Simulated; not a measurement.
**Quasiparticle gap of ZnSe (Stilleite)**

Wanted: the fundamental gap of ZnSe (Stilleite) with a many-body correction, and what it costs.

Method: HSE06, then G0W0 on it, plane waves, PAW, in the unnamed code.

**Experimental background.**

- Gap 2.695 ± 0.003 eV: excitonic gap from free-exciton PL, not corrected for exciton binding; photoluminescence; 300 K; bulk crystal (Bridgman-grown crystal, polished and etched) (“Alloy Disordering Effects on the Thermal Conductivity and Energy Gap Temperature Dependence of Cd1−xZnxSe Ternary Crystals Grown by the Bridgman Method”, 2023, pmc:10253836).

**1. Starting point**

It takes space group F-43m (No. 216, cubic). The conventional cell has a = 5.668 Å, b = 5.668 Å, c = 5.668 Å, α = 90.00°, β = 90.00°, γ = 90.00°. Nearest to Zn lie 4 Se at 2.45 Å. Se has 4 Zn at 2.45 Å nearest. Farther neighbours and most contacts between anions are not listed.

The cell and positions come from the Crystallography Open Database and are kept as given unless a step says otherwise. The default PAW set here is soft_2. Its files were made with PBE.

**2. The starting point: HSE06**

HSE06 mixes in a quarter of exact exchange at short range. Exchange couples all pairs of k points, which makes a full band path dear, so levels are read on the mesh and at chosen points.

This step: DFT, HSE06, plane waves, PAW.

input.yaml reads:

```yaml
crystal:
  lattice:
    - [0.0, 2.8338, 2.8338]
    - [2.8338, 0.0, 2.8338]
    - [2.8338, 2.8338, 0.0]
  atoms:
    - { symbol: Zn, position: [0.0, 0.0, 0.0] }
    - { symbol: Se, position: [0.25, 0.25, 0.25] }
kpoints:
  mp_grid: { grid: [4, 4, 4] }
  band_path:
    path:
      - [0.0, 0.0, 0.0]
      - [-0.5, -0.5, 0.0]
      - [-0.375, -0.375, 0.25]
      - [-0.375, 0.0, 0.375]
      - [0.0, 0.0, 0.5]
      - [-0.5, -0.25, 0.25]
    npoints: 1
hamiltonian:
  xc: hse06
scf:
  occupations: { method: fixed }
  n_extra_bands: 4
output:
  eigenvalues: true
```

The run is started by

```sh
dft run input.yaml --threads 3 --pin off --max-ram 92160MiB --backend cuda --events-out ev --progress --plain --runs-dir out --devices 1 --max-vram 13GiB
```

Numbers of over 12 decimals in the logs are rounded to 6 here.

Log:

```text
scf.n_extra_bands = 4 over 14 filled bands (N_el = 28.0): the run solves 18 bands
GPUs: using 1 of 1 available (devices: 1).
Engine: dft, x86_64-unknown-linux-gnu
Pseudopotentials: kind: paw
Pseudopotential: Zn, paw, valence charge 12, recommended cutoff 420 eV (normal), Zn.paw
Pseudopotential: Se, paw, valence charge 16, recommended cutoff 420 eV (normal), Se.paw
Functional definition: HSE06
  parameter a = 0.25
  parameter omega = 0.11/bohr
  exchange = pbe_x - a*pbe_x_sr(omega) + a*exact_x_sr(omega)
  correlation = pbe_c
davidson cushion auto → on  (no smearing: the cushion is to keep the highest requested band from converging to the state above it; pin scf.eigensolver.cushion to override)
device memory: the entry about to start is reckoned to put 0.8 GiB on a device that reports 56.1 GiB free (of which the cap on the GPU budget leaves the run 13.0 GiB)
GPU FFT provider: cuFFT
GPU libraries: cuBLAS 13.8.2, cuFFT 12.4.0, cuSOLVER 12.3.4
Crystal: 2 atoms, lattice volume = 45.513 Å³
Basis set: ecut = 420 eV, 893 PW (Γ)
Bands: 18, of which v1, the nominal top of the filled ones, is band 14 counted from 1 (13 counted from 0)
Symmetry: 24 space group operations
Space group: F-43m (ITA 216), of the structure as read, at distance tolerance 3.6e-5 Å
k-points: 8 of 64 (time reversal used)
Non-local potential: Zn, projectors of the file, l = 0: 2, l = 1: 2, l = 2: 3, l = 3: 1
Non-local potential: Se, projectors of the file, l = 0: 2, l = 1: 2, l = 2: 3, l = 3: 1
PAW form: soft (Blöchl's): semilocal exchange-correlation on the pseudo side does not see the compensation charge
PAW frozen core: Zn, regenerated for the run's functional, and the local potential with it (the file was generated under x = pbe(κ = 0.804, μ = 0.219515), c = pbe(β = 0.066725))
PAW frozen core: Se, regenerated for the run's functional, and the local potential with it (the file was generated under x = pbe(κ = 0.804, μ = 0.219515), c = pbe(β = 0.066725))
PAW one-centre angular grid: Zn, 590 points (default); XC on 64 Gauss nodes
PAW one-centre angular grid: Se, 590 points (default); XC on 64 Gauss nodes
Initial density: superposition of atomic densities (neutral atoms: chi_scale 0, normalization atom), corrected by the library's trained network
Initial wavefunctions: pseudopotential atomic-orbital guess
GPU buffer pool allocated for 19683 grid points (all kernels)
GPU transforms: local potential and band sums: pruned to the plane-wave sphere, on 25×27×27
Functional: x = pbe(κ = 0.804, μ = 0.219515), c = pbe(β = 0.066725), warm-up for x = pbe(κ = 0.804, μ = 0.219515) + 0.25 (exact − pbe) at short range (hse, ω = 0.207870 Å⁻¹), c = pbe(β = 0.066725); HSE06 as pw.x's `hse` composes it (authors' and Libxc's form: `xc: wpbeh`)
SCF iter   1: F=—  HF=-8789.461526 eV  |F-HF|=—  |Δ(HF+E_count)|=         —  Δρ=1.84e-3  dr2=7.66e-4  ethr=1.77e-3  ⟨swp⟩=7.9  Hψ=664  notcnv=0
preconditioner: auto → none  [insulator: Δε(μ)=1.287 eV  Ē_g=11.902 eV  n_scr=14 (ndim 8)  ℏωp=23.4 eV  f_vac=0.121]
SCF iter   2: F=—  HF=-8789.461388 eV  |F-HF|=—  |Δ(HF+E_count)|=   1.38e-4  Δρ=1.03e-3  dr2=3.61e-4  ethr=2.74e-6  ⟨swp⟩=4.6  Hψ=565  notcnv=0
iter 3 solved again at ethr=4.39e-8 eV; its pass at ethr=1.29e-6 eV (dr2=1.23e-5 eV) is discarded
SCF iter   3: F=-8789.461234 eV  HF=-8789.461226 eV  |F-HF|=7.79e-6  |Δ(HF+E_count)|=   1.61e-4  Δρ=2.21e-4  dr2=1.23e-5  ethr=4.39e-8  ⟨swp⟩=2.2  Hψ=747  notcnv=0
SCF 1 stopped early in 3 iterations: F = -8789.461234 eV  dr2 = 1.23e-5
  greatest PAW one-centre occupation: 1.000 electrons in one spin orbital (limit 2), on the Se atom at site 1 (counted from 0), in its partial waves of l = 2
device memory: the entry about to start is reckoned to put 1.5 GiB on a device that reports 53.4 GiB free (of which the cap on the GPU budget leaves the run 13.0 GiB)
GPU FFT provider: cuFFT
GPU libraries: cuBLAS 13.8.2, cuFFT 12.4.0, cuSOLVER 12.3.4
Initial density: handed on by an earlier stage of this run
Initial wavefunctions: those handed on with the density
GPU buffer pool allocated for 19683 grid points (all kernels)
GPU transforms: local potential and band sums: pruned to the plane-wave sphere, on 25×27×27
Functional: x = pbe(κ = 0.804, μ = 0.219515) + 0.25 (exact − pbe) at short range (hse, ω = 0.207870 Å⁻¹), c = pbe(β = 0.066725); HSE06 as pw.x's `hse` composes it (authors' and Libxc's form: `xc: wpbeh`)
Exchange kernel: α = 0.2500, screened, ω = 0.2079 Å⁻¹, Wigner–Seitz truncation, v(0) = 1027.1598 eV·Å³, q-mesh 4×4×4, nearest image of the exchange supercell L = 16.03 Å, pair-density grid 15×15×15, without the augmentation charges, whose exchange is taken in its separable form by FFT convolution over the k-point mesh (sized by the pseudopotential files, 24×24×24 at the most), smooth part of the exact exchange by density-matrix convolution in up to 1.35 GiB of GPU memory as planned if the GPU has room (build and FFT work areas not counted)
Frozen-core exchange: fock
SCF iter   1: F=—  HF=-8791.151695 eV  |F-HF|=—  |Δ(HF+E_count)|=         —  Δρ=2.02e-2  dr2=9.52e-2  ethr=4.39e-7  ⟨swp⟩=6.9  Hψ=767  notcnv=0
preconditioner: auto → none  [insulator: Δε(μ)=2.390 eV  Ē_g=14.422 eV  n_scr=14 (ndim 8)  ℏωp=23.4 eV  f_vac=0.123]
SCF iter   2: F=—  HF=-8791.120909 eV  |F-HF|=—  |Δ(HF+E_count)|=   3.08e-2  Δρ=2.88e-3  dr2=5.37e-3  ethr=4.39e-7  ⟨swp⟩=5.0  Hψ=662  notcnv=0
SCF iter   3: F=—  HF=-8791.125824 eV  |F-HF|=—  |Δ(HF+E_count)|=   4.92e-3  Δρ=4.40e-3  dr2=4.04e-3  ethr=4.39e-7  ⟨swp⟩=4.9  Hψ=608  notcnv=0
SCF iter   4: F=—  HF=-8791.125460 eV  |F-HF|=—  |Δ(HF+E_count)|=   3.65e-4  Δρ=1.79e-3  dr2=6.52e-4  ethr=4.39e-7  ⟨swp⟩=4.0  Hψ=504  notcnv=0
SCF iter   5: F=—  HF=-8791.126441 eV  |F-HF|=—  |Δ(HF+E_count)|=   9.81e-4  Δρ=7.94e-4  dr2=1.45e-4  ethr=4.39e-7  ⟨swp⟩=4.0  Hψ=456  notcnv=0
SCF iter   6: F=-8791.126362 eV  HF=-8791.126362 eV  |F-HF|=1.19e-7  |Δ(HF+E_count)|=   7.91e-5  Δρ=1.62e-5  dr2=7.88e-7  ethr=4.39e-7  ⟨swp⟩=4.0  Hψ=407  notcnv=0
SCF 2 stopped early in 6 iterations: F = -8791.126362 eV  dr2 = 7.88e-7
hybrid outer 1: dexx = +1.187e-2 eV, tail = 7.45e-5 eV
GPU FFT provider: cuFFT
GPU libraries: cuBLAS 13.8.2, cuFFT 12.4.0, cuSOLVER 12.3.4
GPU buffer pool allocated for 19683 grid points (all kernels)
GPU transforms: local potential and band sums: pruned to the plane-wave sphere, on 25×27×27
Exchange kernel: α = 0.2500, screened, ω = 0.2079 Å⁻¹, Wigner–Seitz truncation, v(0) = 1027.1598 eV·Å³, q-mesh 4×4×4, nearest image of the exchange supercell L = 16.03 Å, pair-density grid 15×15×15, without the augmentation charges, whose exchange is taken in its separable form by FFT convolution over the k-point mesh (sized by the pseudopotential files, 24×24×24 at the most), smooth part of the exact exchange by density-matrix convolution in up to 1.35 GiB of GPU memory as planned if the GPU has room (build and FFT work areas not counted)
Frozen-core exchange: fock
SCF iter   1: F=—  HF=-8791.126014 eV  |F-HF|=—  |Δ(HF+E_count)|=         —  Δρ=9.45e-5  dr2=2.51e-6  ethr=1.33e-6  ⟨swp⟩=2.5  Hψ=325  notcnv=0
preconditioner: auto → none  [insulator: Δε(μ)=2.436 eV  Ē_g=14.148 eV  n_scr=14 (ndim 8)  ℏωp=23.4 eV  f_vac=0.124]
iter 2 solved again at ethr=5.04e-10 eV; its pass at ethr=8.23e-9 eV (dr2=1.41e-7 eV) is discarded
SCF iter   2: F=—  HF=-8791.126015 eV  |F-HF|=—  |Δ(HF+E_count)|=   2.70e-7  Δρ=2.92e-5  dr2=2.89e-7  ethr=5.04e-10  ⟨swp⟩=2.0  Hψ=864  notcnv=0
SCF iter   3: F=—  HF=-8791.126015 eV  |F-HF|=—  |Δ(HF+E_count)|=   8.56e-7  Δρ=2.21e-5  dr2=1.23e-7  ethr=5.04e-10  ⟨swp⟩=4.0  Hψ=478  notcnv=0
SCF iter   4: F=-8791.126015 eV  HF=-8791.126015 eV  |F-HF|=7.95e-10  |Δ(HF+E_count)|=   2.97e-8  Δρ=6.29e-6  dr2=8.82e-9  ethr=3.95e-10  ⟨swp⟩=3.0  Hψ=362  notcnv=0
SCF 3 converged in 4 iterations: F = -8791.126015 eV  dr2 = 8.82e-9
hybrid outer 2: dexx = +9.106e-7 eV, tail = 5.18e-8 eV, Δε = 3.61e-3 eV (about 1.49e-4 eV left of the loop's levels)
device memory: the entry about to start is reckoned to put 0.3 GiB on a device that reports 49.8 GiB free (of which the cap on the GPU budget leaves the run 13.0 GiB)
NSCF: frozen V_eff on 6 k-points
hybrid SCF converged: 2 outer / 10 inner (+3 warm-up), last move |dexx| = 9.11e-7 eV, tail = 5.18e-8 eV
Stability not checked: this state was not tested for a lower state beside it, because the functional holds exact exchange (a hybrid, or Hartree-Fock), whose exchange loop this test does not read (fock_operator; see scf.lower_state_search)
Free energy (F): -8791.126015 eV
Frozen-core exchange: fock
Harris-Foulkes:  -8791.126015 eV  (|F-HF|=7.95e-10)
Internal energy: -8791.126015 eV  (E = F + TS)
E sigma→0 (E₀):  -8791.126015 eV
Fermi energy:    6.145592 eV
--- Per-component energies (eV) ---
  E_band       = -454.242741
  E_kinetic    = 249.262940
  E_local      = -4402.244508  (includes V_loc(G=0)·N_el)
  E_nonlocal   = 22.384140
  E_hartree    = 2045.145458
  E_xc         = -192.369594
  E_vxc        = -120.117751  (∫ρ·V_xc dr)
  E_exx        = -110.196217  (= α·E_x^exact, valence–valence)
  E_paw        = -3681.734181  (= ΣΔE_a)
  E_vpaw       = -73.424903  (= ΣTr[D̂ρ^β])
  E_aug_tail   = -0.000895  (compensation charges beyond the density's cutoff)
  E_ewald      = -2720.942845
  E_core_change = -0.430313  (= ΣΔE_core)
  E_smearing   = -0.000000  (= −TS)
  E_closure    = -0.000000  (closes the sum)
  Σ components = -8791.126015   (vs F -8791.126015, Δ=0.00e0)
--- Band table (eV; the first three rows and the last of 8) ---
  k-point 0: bands = [... 10 lower, -1.7879, 6.1456, 6.1456, 6.1456, 8.5827, 13.0943, 13.0943, 13.0943]
  k-point 1: bands = [... 10 lower, -1.7884, 2.9221, 5.6476, 5.6476, 10.0371, 13.7527, 13.7527, 13.8883]
  k-point 2: bands = [... 10 lower, -1.6023, 0.6161, 5.2337, 5.2337, 9.8066, 13.6405, 13.6405, 15.8767]
  k-point 7: bands = [... 10 lower, -1.4462, 1.2306, 3.1513, 3.3737, 12.5754, 13.0396, 14.3504, 14.9124]
```

Wall time 18 s (1 × NVIDIA H100 80GB HBM3 (shared by 6 runs) with 3 threads of AMD EPYC 7R13 (Zen 3), shared host); peak memory 1 GiB.

The column dr2 measures how far the density is from self-consistency, as an energy; F and HF (Harris–Foulkes) agree once it is small.

This step gave:

```yaml
gap: 2.437 eV
valence_top_at: Γ
conduction_bottom_at: Γ
least_direct_gap: 2.437 eV
exact_exchange_fraction: 0.25
```

The gap is direct, at Γ.

[end of part 1 of 2]

[Paths, hosts, dates, memory and timing lines, banners, echoed tables and standing remarks are left out of the program output.]

[Logs are printed without paths, hosts, clocks, repeated set-up lines and the standing remarks that a program may print on its own settings, such as how far it seeks lower states.]

[Runs of the session that timed out or met a known fault of the program may be left out.]

[Cells called generated may have been cut or substituted from an entry of the Crystallography Open Database or the Materials Project.]

[Hosts, paths, dates, database ids (printed as entryN), source tags and the programs' standing remarks are cut or masked in the printed files.]
